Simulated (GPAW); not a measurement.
## Dielectric function and optical constants of AgBr

Wanted: where AgBr starts to absorb, how strongly, and its refractive index. The cell comes from an older database entry, whose edges can differ from later determinations, mostly by under a per cent.

Main program and level: GPAW 26.7.0; DFT, PBE, plane-wave PAW (GPAW data sets), scalar-relativistic, RPA, optical limit.

Report form: the programs' logs are mostly left out.

The database entry behind the starting cell differs from later determinations by our own check (about 0.6 % short of the room-temperature cell), so it need not match the best structure at ambient conditions.

### Step 1. Starting point

The structure is cubic, space group Fm-3m (No. 225). Conventional cell: a = 5.740 Å, b = 5.740 Å, c = 5.740 Å, α = 90.00°, β = 90.00°, γ = 90.00°. Nearest to Ag lie 6 Br at 2.87 Å. Br has 6 Ag at 2.87 Å nearest. Farther neighbours and most contacts between anions are not listed.

As a file:

```cif
data_structure
_symmetry_space_group_name_H-M 'P 1'
_symmetry_Int_Tables_number 1
_cell_length_a 4.0590
_cell_length_b 4.0590
_cell_length_c 4.0590
_cell_angle_alpha 60.000
_cell_angle_beta 60.000
_cell_angle_gamma 60.000
_cell_volume 47.29
loop_
_atom_site_label
_atom_site_type_symbol
_atom_site_fract_x
_atom_site_fract_y
_atom_site_fract_z
_atom_site_occupancy
Ag1 Ag 0.00000 0.00000 0.00000 1
Br2 Br 0.50000 0.50000 0.50000 1
```

### Step 2. Ground state

The self-consistent density comes first; it also tells whether there is a gap, which decides the occupations and the need for a Drude term.

This step: DFT, PBE, plane-wave PAW (GPAW data sets), scalar-relativistic, ground state (GPAW 26.7.0).

Contents of gs.py:

```python
from ase import Atoms
from ase.dft.bandgap import bandgap
from gpaw import GPAW, PW, FermiDirac

atoms = Atoms(['Ag', 'Br'],
              cell=[[0.00000000, 2.87015000, 2.87015000],
                    [2.87015000, 0.00000000, 2.87015000],
                    [2.87015000, 2.87015000, 0.00000000]],
              scaled_positions=[[0.00000000, 0.00000000, 0.00000000],
                                [0.50000000, 0.50000000, 0.50000000]],
              pbc=[True, True, True])
atoms.calc = GPAW(mode=PW(450), xc='PBE', kpts={'size': (7, 7, 7), 'gamma': True},
                  occupations=FermiDirac(0.05), maxiter=150, txt='gs.txt')
print('energy (eV)', atoms.get_potential_energy())
print('Fermi level (eV)', atoms.calc.get_fermi_level())
print('valence electrons', atoms.calc.get_number_of_electrons())
print('gap (eV)', bandgap(atoms.calc, output=None)[0])
print('direct gap (eV)', bandgap(atoms.calc, direct=True, output=None)[0])
atoms.calc.write('gs.gpw')
```

On the command line:

```sh
OMP_NUM_THREADS=1 python gs.py
```

The job ended after 6.6 s (1 thread of Arm Neoverse V1, shared host; peak memory 0.13 GiB).

Read-outs, printed or worked out from the files:

| Quantity | Value |
| --- | --- |
| energy | -5.072 eV |
| Fermi energy | 4.553 eV |
| gap on the k-mesh | 0.7288 eV |
| direct gap on the mesh | 2.615 eV |
| electrons | 24 |

There is a gap, 0.73 eV on this mesh (points off the mesh can give less), so no carriers' term is needed.

### Step 3. Bands for the response

At the fixed density, many empty bands are solved on the mesh of the response, since the spectrum sums over them.

This step: DFT, PBE, plane-wave PAW (GPAW data sets), scalar-relativistic, bands at fixed density (GPAW 26.7.0).

Contents of nscf.py:

```python
from ase.dft.bandgap import bandgap
from gpaw import GPAW, FermiDirac

calc = GPAW('gs.gpw').fixed_density(kpts={'size': (10, 10, 10), 'gamma': True}, nbands=43, convergence={'bands': 37},
                                    occupations=FermiDirac(0.001), txt='nscf.txt')
print('gap (eV)', bandgap(calc, output=None)[0])
print('direct gap (eV)', bandgap(calc, direct=True, output=None)[0])
print('top band over the Fermi level (eV)', min(calc.get_eigenvalues(kpt=k)[36] for k in range(len(calc.get_ibz_k_points()))) - calc.get_fermi_level())
calc.write('full.gpw', mode='all')
```

On the command line:

```sh
OMP_NUM_THREADS=1 python nscf.py
```

Run time: 43 s. Hardware: 1 thread; peak memory 0.18 GiB.

Numbers from this step:

```
gap on the k-mesh : 0.6547 eV
```

### Step 4. Dielectric function, RPA

Local fields let the induced charge screen the field inside the cell, which as a rule lowers ε, most along directions where the density is uneven.

This step: DFT, PBE, plane-wave PAW (GPAW data sets), scalar-relativistic, RPA, optical limit (GPAW 26.7.0).

Contents of df.py:

```python
from gpaw.response.df import DielectricFunction

df = DielectricFunction('full.gpw', frequencies={'type': 'nonlinear', 'domega0': 0.03, 'omega2': 8},
                        ecut=50,
                        eta=0.2,
                        nbands=37,
                        txt='df.txt')
for direction in ['x']:
    df.get_dielectric_function(xc='RPA', direction=direction, filename=f'df_{direction}.csv')
```

On the command line:

```sh
OMP_NUM_THREADS=1 python df.py
```

The job ended after 7.6 s (1 thread; peak memory 0.24 GiB).

Read-outs, printed or worked out from the files:

- electronic dielectric constant ε∞, mean over x, y and z (by symmetry where fewer were run): 5.762
- main peak of Im epsilon, first axis: 4.408 eV

Some rows of df_x.csv (energy; Re and Im without local fields; Re and Im with them):

```text
0.000000, 6.177678, -0.000000, 5.762087, -0.000000
0.651243, 6.265473, 0.055938, 5.846024, 0.053535
1.347938, 6.589880, 0.140419, 6.157210, 0.135127
2.095014, 7.413004, 0.362913, 6.954022, 0.354346
2.898142, 8.677969, 2.208463, 8.155739, 2.222235
3.763875, 9.733033, 5.281722, 8.927118, 5.181131
4.699832, 2.928334, 9.400398, 2.492515, 8.888305
5.714917, 1.390021, 4.883324, 0.830284, 4.481541
6.819608, 1.806118, 3.502439, 1.239188, 2.999283
8.026317, 0.876472, 4.574571, 0.606153, 3.727488
9.349861, 0.500178, 3.707498, 0.618118, 2.732697
10.808071, -0.588602, 2.835433, -0.176703, 2.240678
12.422601, -1.006493, 1.610591, -0.418893, 1.741642
14.220012, -0.013891, 0.898555, 0.066557, 0.815019
16.233242, 0.194501, 0.880429, 0.288342, 0.738070
18.503643, 0.255796, 0.867293, 0.534889, 0.603741
21.083856, 0.201696, 0.492689, 0.363112, 0.657046
24.041937, 0.459929, 0.363606, 0.606844, 0.435156
27.467452, 0.510813, 0.301327, 0.660849, 0.440853
```

Values under the direct gap are tails of Lorentzian lines. Table of Im ε, E ∥ x by photon energy; read off at these points:

```tsv
photon energy (eV)	Im ε, E ∥ x
0.0	0
1.0	0.0889
2.0	0.306
3.0	2.34
4.0	7.40
4.4	9.68
5.0	6.78
6.0	3.95
7.0	3.07
7.8	3.94
8.0	3.78
9.0	2.80
10.0	2.75
11.0	2.20
12.0	1.93
13.0	1.31
14.0	0.911
15.0	0.859
16.0	0.798
17.0	0.638
18.0	0.710
19.0	0.673
20.0	0.785
21.0	0.689
22.0	0.523
23.0	0.420
24.0	0.434
25.0	0.456
26.0	0.370
27.0	0.400
28.0	0.423
29.0	0.407
```

Re ε, E ∥ x against photon energy:

```tsv
photon energy (eV)	Re ε, E ∥ x
0	5.76
1	5.97
2	6.81
3	8.08
4	8.37
5	0.154
6	1.04
7	1.50
8	0.642
9	0.318
10	0.240
11	-0.0116
12	-0.120
13	-0.345
14	-0.0765
15	0.258
16	0.267
17	0.379
18	0.484
19	0.575
20	0.530
21	0.381
22	0.436
23	0.533
24	0.603
25	0.589
26	0.602
27	0.688
28	0.593
29	0.610
```

Values under the direct gap are tails of Lorentzian lines. Table of loss function −Im 1/ε at q → 0, E ∥ x by energy loss; read off at these points:

```tsv
energy loss (eV)	loss function −Im 1/ε at q → 0, E ∥ x
0.0	0
1.0	0.00249
2.0	0.00659
3.0	0.0331
4.0	0.0593
5.0	0.148
6.0	0.237
7.0	0.263
8.0	0.257
9.0	0.352
10.0	0.360
11.0	0.455
12.0	0.516
13.0	0.714
14.0	1.09
14.2	1.21
15.0	1.07
16.0	1.13
16.9	1.18
17.0	1.16
18.0	0.962
18.3	1.02
19.0	0.859
20.0	0.875
21.0	1.11
21.3	1.22
22.0	1.13
23.0	0.913
24.0	0.787
25.0	0.822
25.3	0.902
26.0	0.742
27.0	0.631
28.0	0.797
29.0	0.757
```

The reflectivity at normal incidence, E ∥ x has structure finer than the step of the table below, so its rows give means over 1 eV, whole bins alone (the curve runs from 0 to 29.9 eV). Peaks (eV: height): 4.8: 36.9, 8.0: 23.7, 12.6: 26.0.

Table of reflectivity at normal incidence, E ∥ x by photon energy; means over each step:

```tsv
photon energy (eV)	reflectivity at normal incidence, E ∥ x (%)
1	17.6
2	20.1
3	24.8
4	31.7
5	33.0
6	24.2
7	18.5
8	22.7
9	20.7
10	21.3
11	22.5
12	22.9
13	24.3
14	17.3
15	11.4
16	10.1
17	7.48
18	5.90
19	4.66
20	6.15
21	7.19
22	5.69
23	3.78
24	3.17
25	3.38
26	2.61
27	2.16
28	2.71
29	2.73
```

Values under the direct gap are tails of Lorentzian lines. Im ε, E ∥ x against photon energy; read off at these points:

```tsv
photon energy (eV)	without local fields	with local fields
0.0	0	0
1.0	0.0926	0.0889
2.0	0.314	0.306
3.0	2.33	2.34
4.0	7.67	7.40
4.4	10.3	9.68
5.0	7.08	6.78
6.0	4.41	3.95
7.0	3.69	3.07
7.8	4.79	3.94
8.0	4.63	3.78
9.0	3.67	2.80
10.0	3.57	2.75
11.0	2.87	2.20
12.0	2.17	1.93
13.0	1.16	1.31
14.0	0.938	0.911
15.0	1.01	0.859
16.0	0.910	0.798
17.0	0.821	0.638
18.0	0.910	0.710
19.0	0.800	0.673
20.0	0.672	0.785
21.0	0.513	0.689
22.0	0.458	0.523
23.0	0.362	0.420
24.0	0.363	0.434
25.0	0.388	0.456
26.0	0.319	0.370
27.0	0.318	0.400
28.0	0.270	0.423
29.0	0.285	0.407
```

From ε follow the optical constants at some laser and lamp lines:

```tsv
wavelength (nm)	n	k	R (%)	1/α
1550	2.43	0.014	17.3	8.8 µm
1064	2.46	0.022	17.8	3.8 µm
633	2.60	0.055	19.8	909 nm
405	2.88	0.412	24.3	78 nm
365	3.04	0.592	27.1	49 nm
308	3.11	1.221	32.3	20 nm
248	1.86	1.821	35.3	11 nm
```

Below the direct gap, k and the depth come from the tails of the Lorentzian lines, not from transitions.

Rows near the edge hang on the gap, which this functional as a rule makes too small, and phonon-assisted absorption is left out.

### Step 5. Summary of results

| Item | Value |
| --- | --- |
| electronic dielectric constant ε∞, mean over x, y and z (by symmetry where fewer were run) (RPA) | 5.76 |
| main peak of Im epsilon, first axis | 4.41 eV |

In words: At this level (PBE, RPA) AgBr has ε∞ = 5.76 and n = 2.43 at 1550 nm, and Im ε peaks at 4.4 eV. On the mesh the gap is 0.65 eV and the least direct gap 2.61 eV, so on this mesh the band edges lie at different points. Local fields change the static value along x from 6.18 to 5.76 (-7 %). Distinct maxima of Im ε, read by a parabola through the highest points, lie at 4.41 eV (9.7) and 7.85 eV (4.0). Excitons and phonon-assisted transitions are missing; PBE gaps are as a rule too small, which pulls the onset down and ε∞ up. The sum runs over mesh points, so small or evenly spaced maxima can still be ripples of the mesh. In this version of GPAW the matrix elements of the optical limit are incomplete, which can lower ε − 1 by up to a tenth where first-row anions or d states rule, and shift it by more in d metals.

[Machine, clock and banner lines and Python warnings are left out of the logs.]

[Logs are printed without paths, hosts, clocks, repeated set-up lines and the standing remarks that a program may print on its own settings, such as how far it seeks lower states.]

[Hosts, paths, dates, database ids (printed as entryN), source tags and the programs' standing remarks are cut or masked in the printed files.]
